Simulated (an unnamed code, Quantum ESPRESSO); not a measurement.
# Quantum ESPRESSO and the unnamed code on the carriers of ZnCdS2

Aim: do two plane-wave programs agree on the gap, masses and deformation potentials of ZnCdS2?

Main program and level: Quantum ESPRESSO 7.5 and the unnamed code; DFT LDA, scalar-relativistic, plane waves, GBRV ultrasoft pseudopotentials, in the first sound run; inputs show where later runs differ.

## (1) The starting structure

It takes space group P3m1 (No. 156, trigonal). Conventional cell: a = 3.885 Å, b = 3.885 Å, c = 6.461 Å, α = 90.00°, β = 90.00°, γ = 120.00°. Nearest to Zn lie 4 S at 2.29 to 2.35 Å. Nearest to Cd lie 4 S at 2.46 to 2.48 Å. S has 3 Zn at 2.35 Å and 1 Cd at 2.48 Å nearest. Nearest to S lie 1 Zn at 2.29 Å and 3 Cd at 2.46 Å. Farther neighbours and most contacts between anions are not listed.

## (2) Ground state, Quantum ESPRESSO

The self-consistent density of the unstrained cell, on which its band runs build.

File scf.in:

```
&control
   calculation = 'scf'
   prefix = 'x'
   outdir = './tmp'
   pseudo_dir = './pseudo'
   tprnfor = .true.
   tstress = .true.
/
&system
   ibrav = 0
   nat = 4
   ntyp = 3
   ecutwfc = 45.0
   ecutrho = 270.0
   occupations = 'fixed'
   nbnd = 24
/
&electrons
   conv_thr = 1.0d-12
   mixing_beta = 0.7
   electron_maxstep = 100
/
ATOMIC_SPECIES
 Zn     65.3800  Zn.upf
 Cd    112.4140  Cd.upf
 S      32.0600  S.upf
CELL_PARAMETERS angstrom
     3.884714198    0.000000000    0.000000000
    -1.942357099    3.364261182    0.000000000
     0.000000000    0.000000000    6.461391916
ATOMIC_POSITIONS crystal
 Zn     0.000000000   0.000000000   0.998975194
 Cd     0.333333333   0.666666667   0.508112944
 S      0.333333333   0.666666667   0.891995653
 S      0.000000000   0.000000000   0.352916208
K_POINTS automatic
 9 9 4 0 0 0
```

The run is started by

```
OMP_NUM_THREADS=1 mpirun -n 4 pw.x -nk 4 -in scf.in > scf.out
```

What it wrote:

```text
Program PWSCF v.7.5

     This program is part of the open-source Quantum ESPRESSO suite
     for quantum simulation of materials; please cite
         "P. Giannozzi et al., J. Phys.:Condens. Matter 21 395502 (2009);
         "P. Giannozzi et al., J. Phys.:Condens. Matter 29 465901 (2017);
         "P. Giannozzi et al., J. Chem. Phys. 152 154105 (2020);
     in publications or presentations arising from this work. More details at

     Message from routine setup:
     using ibrav=0 with symmetry is DISCOURAGED, use correct ibrav instead

     G-vector sticks info
     --------------------
     sticks:   dense  smooth     PW     G-vecs:    dense   smooth      PW
     Sum        1003     673    199                42645    23297    3827

     Using Slab Decomposition

     bravais-lattice index     =            0
     lattice parameter (alat)  =       7.3410  a.u.
     unit-cell volume          =     569.8643 (a.u.)^3
     number of atoms/cell      =            4
     number of atomic types    =            3
     number of electrons       =        44.00
     number of Kohn-Sham states=           24
     kinetic-energy cutoff     =      45.0000  Ry
     charge density cutoff     =     270.0000  Ry
     scf convergence threshold =      1.0E-12
     mixing beta               =       0.7000
     number of iterations used =            8  plain     mixing
     Exchange-correlation=  SLA  PZ   NOGX NOGC
                           (   1   1   0   0   0   0   0)

     celldm(1)=   7.341046  celldm(2)=   0.000000  celldm(3)=   0.000000
     celldm(4)=   0.000000  celldm(5)=   0.000000  celldm(6)=   0.000000

     crystal axes: (cart. coord. in units of alat)
               a(1) = (   1.000000   0.000000   0.000000 )
               a(2) = (  -0.500000   0.866025   0.000000 )
               a(3) = (   0.000000   0.000000   1.663286 )

     reciprocal axes: (cart. coord. in units 2 pi/alat)
               b(1) = (  1.000000  0.577350 -0.000000 )
               b(2) = (  0.000000  1.154701  0.000000 )
               b(3) = (  0.000000 -0.000000  0.601219 )

     PseudoPot. # 1 for Zn read from file:
     ./pseudo/Zn.upf
     Pseudo is Ultrasoft, Zval = 20.0
     Using radial grid of  943 points,  6 beta functions with:
                l(1) =   0
                l(2) =   0
                l(3) =   1
                l(4) =   1
                l(5) =   2
                l(6) =   2
     Q(r) pseudized with  8 coefficients,  rinner =    1.100   1.100   1.100
                                                       1.100   1.100

     PseudoPot. # 2 for Cd read from file:
     ./pseudo/Cd.upf
     Pseudo is Ultrasoft + core correction, Zval = 12.0
     Using radial grid of  889 points,  6 beta functions with:
                l(1) =   0
                l(2) =   0
                l(3) =   1
                l(4) =   1
                l(5) =   2
                l(6) =   2
     Q(r) pseudized with  6 coefficients,  rinner =    1.000   1.000   1.000
                                                       1.000   1.000

     PseudoPot. # 3 for S  read from file:
     ./pseudo/S.upf
     Pseudo is Ultrasoft + core correction, Zval =  6.0
     Using radial grid of  907 points,  6 beta functions with:
                l(1) =   0
                l(2) =   0
                l(3) =   1
                l(4) =   1
                l(5) =   2
                l(6) =   2
     Q(r) pseudized with  8 coefficients,  rinner =    1.300   1.300   1.300
                                                       1.300   1.300

     atomic species   valence    mass     pseudopotential
     Zn               20.00    65.38000     Zn( 1.00)
     Cd               12.00   112.41400     Cd( 1.00)
     S                 6.00    32.06000     S ( 1.00)

      6 Sym. Ops. (no inversion) found

   Cartesian axes

     site n.     atom                  positions (alat units)
         1        Zn     tau(   1) = (   0.0000000   0.0000000   1.6615818  )
         2        Cd     tau(   2) = (  -0.0000000   0.5773503   0.8451373  )
         3        S      tau(   3) = (  -0.0000000   0.5773503   1.4836442  )
         4        S      tau(   4) = (   0.0000000   0.0000000   0.5870007  )

     number of k points=    43
                       cart. coord. in units 2pi/alat
        k(    1) = (   0.0000000   0.0000000   0.0000000), wk =   0.0061728
        k(    2) = (   0.0000000   0.0000000   0.1503049), wk =   0.0123457
        k(    3) = (   0.0000000   0.0000000  -0.3006097), wk =   0.0061728
        k(    4) = (   0.0000000   0.1283001   0.0000000), wk =   0.0370370
        k(    5) = (   0.0000000   0.1283001   0.1503049), wk =   0.0370370
        k(    6) = (   0.0000000   0.1283001  -0.3006097), wk =   0.0370370
        k(    7) = (   0.0000000   0.2566001   0.0000000), wk =   0.0370370
        k(    8) = (   0.0000000   0.2566001   0.1503049), wk =   0.0370370
        k(    9) = (   0.0000000   0.2566001  -0.3006097), wk =   0.0370370
        k(   10) = (   0.0000000   0.3849002   0.0000000), wk =   0.0370370
        k(   11) = (   0.0000000   0.3849002   0.1503049), wk =   0.0370370
        k(   12) = (   0.0000000   0.3849002  -0.3006097), wk =   0.0370370
        k(   13) = (   0.0000000   0.5132002   0.0000000), wk =   0.0370370
        k(   14) = (   0.0000000   0.5132002   0.1503049), wk =   0.0370370
        k(   15) = (   0.0000000   0.5132002  -0.3006097), wk =   0.0370370
        k(   16) = (   0.1111111   0.1924501   0.0000000), wk =   0.0370370
[...]
k(   36) = (   0.3333333   0.5773503  -0.3006097), wk =   0.0123457
        k(   37) = (   0.0000000  -0.1283001   0.1503049), wk =   0.0370370
        k(   38) = (   0.0000000  -0.2566001   0.1503049), wk =   0.0370370
        k(   39) = (   0.0000000  -0.3849002   0.1503049), wk =   0.0370370
        k(   40) = (   0.0000000  -0.5132002   0.1503049), wk =   0.0370370
        k(   41) = (  -0.1111111  -0.3207501   0.1503049), wk =   0.0740741
        k(   42) = (  -0.1111111  -0.4490502   0.1503049), wk =   0.0740741
        k(   43) = (  -0.2222222  -0.5132002   0.1503049), wk =   0.0740741

     Dense  grid:    42645 G-vectors     FFT dimensions: (  40,  40,  64)

     Smooth grid:    23297 G-vectors     FFT dimensions: (  32,  32,  54)

     Initial potential from superposition of free atoms

     starting charge      43.4998, renormalised to      44.0000

     negative rho (up, down):  1.959E-02 0.000E+00
     Starting wfcs are   30 randomized atomic wfcs

     per-process dynamical memory:    65.4 Mb

     Self-consistent Calculation

     iteration #  1     ecut=    45.00 Ry     beta= 0.70
[...]
ethr =  2.56E-12,  avg # of iterations =  3.4

     negative rho (up, down):  2.003E-02 0.000E+00

     total energy              =    -624.13939985 Ry
     estimated scf accuracy    <          1.6E-10 Ry

     iteration # 14     ecut=    45.00 Ry     beta= 0.70
     Davidson diagonalization with overlap
     ethr =  3.54E-13,  avg # of iterations =  6.0

     negative rho (up, down):  2.003E-02 0.000E+00

     total energy              =    -624.13939985 Ry
     estimated scf accuracy    <          1.8E-11 Ry

     iteration # 15     ecut=    45.00 Ry     beta= 0.70
     Davidson diagonalization with overlap
     ethr =  1.00E-13,  avg # of iterations =  3.2

     negative rho (up, down):  2.003E-02 0.000E+00

     total energy              =    -624.13939985 Ry
     estimated scf accuracy    <          2.7E-12 Ry

     iteration # 16     ecut=    45.00 Ry     beta= 0.70
     Davidson diagonalization with overlap
     ethr =  1.00E-13,  avg # of iterations =  1.2

     negative rho (up, down):  2.003E-02 0.000E+00

     End of self-consistent calculation

          k = 0.0000 0.0000 0.0000 (  2925 PWs)   bands (ev):

  -117.7348 -72.3689 -72.3671 -72.3671  -6.5313  -5.6954  -1.2920  -1.2920
    -1.0764  -0.8201  -0.8201   0.0075   0.0075   0.4040   0.4095   0.4095
     1.2184   5.5806   5.5806   6.3945   6.6996   6.6996   7.9660   9.5208

          k = 0.0000 0.0000 0.1503 (  2900 PWs)   bands (ev):

  -117.7348 -72.3688 -72.3671 -72.3671  -6.4439  -5.7996  -1.2924  -1.2924
    -1.1787  -0.8224  -0.8224   0.0093   0.0093   0.1174   0.4092   0.4092
     2.0765   5.2671   5.6780   5.6780   6.5786   6.5786   8.8604   9.6561

          k = 0.0000 0.0000-0.3006 (  2894 PWs)   bands (ev):

  -117.7348 -72.3688 -72.3670 -72.3670  -6.3116  -5.9489  -1.2928  -1.2928
    -1.2731  -0.8248  -0.8248  -0.0070   0.0111   0.0111   0.4087   0.4087
     3.5660   3.6407   5.8105   5.8105   6.4227   6.4227   9.3125  10.0266

          k = 0.0000 0.1283 0.0000 (  2897 PWs)   bands (ev):

  -117.7348 -72.3688 -72.3671 -72.3671  -6.4580  -5.6624  -1.2692  -1.2657
    -1.0541  -0.8314  -0.8177   0.0111   0.0295   0.3627   0.4103   0.4475
     1.3332   4.9180   5.3967   5.9249   6.3678   6.6003   8.6703  10.0303

          k = 0.0000 0.1283 0.1503 (  2894 PWs)   bands (ev):

  -117.7348 -72.3688 -72.3671 -72.3671  -6.3739  -5.7599  -1.2668  -1.2659
    -1.1551  -0.8350  -0.8202   0.0091   0.0316   0.1413   0.4063   0.4088
     2.1425   4.8986   5.2438   5.5075   6.2133   6.4584   9.3663  10.0923

          k = 0.0000 0.1283-0.3006 (  2902 PWs)   bands (ev):

  -117.7348 -72.3688 -72.3671 -72.3671  -6.2469  -5.9007  -1.2703  -1.2662
[...]
k = 0.0000 0.2566 0.0000 (  2884 PWs)   bands (ev):

[...]
k = 0.0000 0.2566 0.1503 (  2898 PWs)   bands (ev):

[...]
k = 0.0000 0.2566-0.3006 (  2908 PWs)   bands (ev):

[...]
k = 0.0000 0.3849 0.0000 (  2906 PWs)   bands (ev):

[...]
k = 0.0000 0.3849 0.1503 (  2905 PWs)   bands (ev):

[...]
k = 0.0000 0.3849-0.3006 (  2906 PWs)   bands (ev):

[...]
k = 0.0000 0.5132 0.0000 (  2916 PWs)   bands (ev):

[...]
k = 0.0000 0.5132 0.1503 (  2911 PWs)   bands (ev):

[...]
k = 0.0000 0.5132-0.3006 (  2912 PWs)   bands (ev):

[...]
k = 0.1111 0.1925 0.0000 (  2888 PWs)   bands (ev):

[...]
k = 0.1111 0.1925 0.1503 (  2904 PWs)   bands (ev):

[...]
k = 0.1111 0.1925-0.3006 (  2900 PWs)   bands (ev):

[...]
k = 0.1111 0.3208 0.0000 (  2897 PWs)   bands (ev):

[...]
k = 0.1111 0.3208 0.1503 (  2903 PWs)   bands (ev):

[...]
k = 0.1111 0.3208-0.3006 (  2900 PWs)   bands (ev):

[...]
k = 0.1111 0.4491 0.0000 (  2905 PWs)   bands (ev):

[...]
k = 0.1111 0.4491 0.1503 (  2909 PWs)   bands (ev):

[...]
k = 0.1111 0.4491-0.3006 (  2906 PWs)   bands (ev):

[...]
k = 0.1111 0.5774 0.0000 (  2914 PWs)   bands (ev):

[...]
k = 0.1111 0.5774 0.1503 (  2903 PWs)   bands (ev):

[...]
k = 0.1111 0.5774-0.3006 (  2906 PWs)   bands (ev):

[...]
k = 0.2222 0.3849 0.0000 (  2902 PWs)   bands (ev):

[...]
k = 0.2222 0.3849 0.1503 (  2907 PWs)   bands (ev):

[...]
k = 0.2222 0.3849-0.3006 (  2912 PWs)   bands (ev):

[...]
k = 0.2222 0.5132 0.0000 (  2915 PWs)   bands (ev):

[...]
k = 0.2222 0.5132 0.1503 (  2914 PWs)   bands (ev):

[...]
k = 0.2222 0.5132-0.3006 (  2916 PWs)   bands (ev):

[...]
k = 0.3333 0.5774 0.0000 (  2892 PWs)   bands (ev):

[...]
k = 0.3333 0.5774 0.1503 (  2898 PWs)   bands (ev):

[...]
k = 0.3333 0.5774-0.3006 (  2940 PWs)   bands (ev):

[...]
k = 0.0000-0.1283 0.1503 (  2894 PWs)   bands (ev):

[...]
k = 0.0000-0.2566 0.1503 (  2898 PWs)   bands (ev):

[...]
k = 0.0000-0.3849 0.1503 (  2905 PWs)   bands (ev):

[...]
k = 0.0000-0.5132 0.1503 (  2911 PWs)   bands (ev):

[...]
k =-0.1111-0.3208 0.1503 (  2903 PWs)   bands (ev):

[...]
-0.9906  -0.8416  -0.7737   0.0785   0.1178   0.2105   0.4154   0.4458
     2.2063   3.3800   4.0823   4.6084   5.5884   5.8038   9.9098  11.2042

          k =-0.1111-0.4491 0.1503 (  2909 PWs)   bands (ev):

  -117.7348 -72.3688 -72.3673 -72.3671  -5.8023  -5.5279  -1.1725  -1.1036
    -0.9032  -0.7703  -0.6732   0.1442   0.1727   0.2692   0.4310   0.5397
     1.7714   2.7144   3.8572   4.2449   5.2179   5.4944   9.8858  10.9807

          k =-0.2222-0.5132 0.1503 (  2914 PWs)   bands (ev):

  -117.7348 -72.3688 -72.3673 -72.3672  -5.6602  -5.5145  -1.1858  -1.0114
    -0.8983  -0.7970  -0.5468   0.1635   0.2428   0.3246   0.4279   0.6388
     1.7062   2.4470   3.3279   4.3137   4.6507   5.1103  10.5892  11.5715

     highest occupied, lowest unoccupied level (ev):     6.6996    7.9660

!    total energy              =    -624.13939985 Ry
     estimated scf accuracy    <          2.9E-14 Ry

     The total energy is the sum of the following terms:
     one-electron contribution =    -517.23928946 Ry
     hartree contribution      =     279.04552104 Ry
     xc contribution           =     -97.45402061 Ry
     ewald contribution        =    -288.49161083 Ry

     convergence has been achieved in  16 iterations

     negative rho (up, down):  2.003E-02 0.000E+00

     Forces acting on atoms (cartesian axes, Ry/au):

     atom    1 type  1   force =     0.00000000    0.00000000   -0.00000548
     atom    2 type  2   force =     0.00000000    0.00000000    0.00000288
     atom    3 type  3   force =     0.00000000    0.00000000   -0.00000841
     atom    4 type  3   force =     0.00000000    0.00000000    0.00001101

     Total force =     0.000015     Total SCF correction =     0.000001

     Computing stress (Cartesian axis) and pressure

     negative rho (up, down):  2.003E-02 0.000E+00
          total   stress  (Ry/bohr**3)                   (kbar)     P=        1.25
   0.00000863   0.00000000   0.00000000            1.27        0.00        0.00
   0.00000000   0.00000863   0.00000000            0.00        1.27        0.00
   0.00000000   0.00000000   0.00000817            0.00        0.00        1.20

     Writing all to output data dir ./tmp/x.save/ :
     XML data file, charge density, pseudopotentials, collected wavefunctions

   JOB DONE.
```

Wall time 21 s (4 MPI ranks of Intel Xeon Platinum 8488C (Sapphire Rapids), shared host); peak memory 0.11 GiB; 84 s of CPU time.

Numbers from this step:

```
free energy                  : -8491.8491 eV
energy per atom              : -2122.9623 eV
volume per atom              : 21.11 Å³
pressure                     : 0.1247 GPa
gap on the ground-state mesh : 1.266 eV
```

At this level the gap is 1.27 eV on the k-mesh of the self-consistent run, which can miss the band edges.

[end of part 1 of 5]

[Launcher and loader lines and one remark on files are left out of these logs.]

[Logs are printed without paths, hosts, clocks, repeated set-up lines and the standing remarks that a program may print on its own settings, such as how far it seeks lower states.]

[Hosts, paths, dates, database ids (printed as entryN), source tags and the programs' standing remarks are cut or masked in the printed files.]
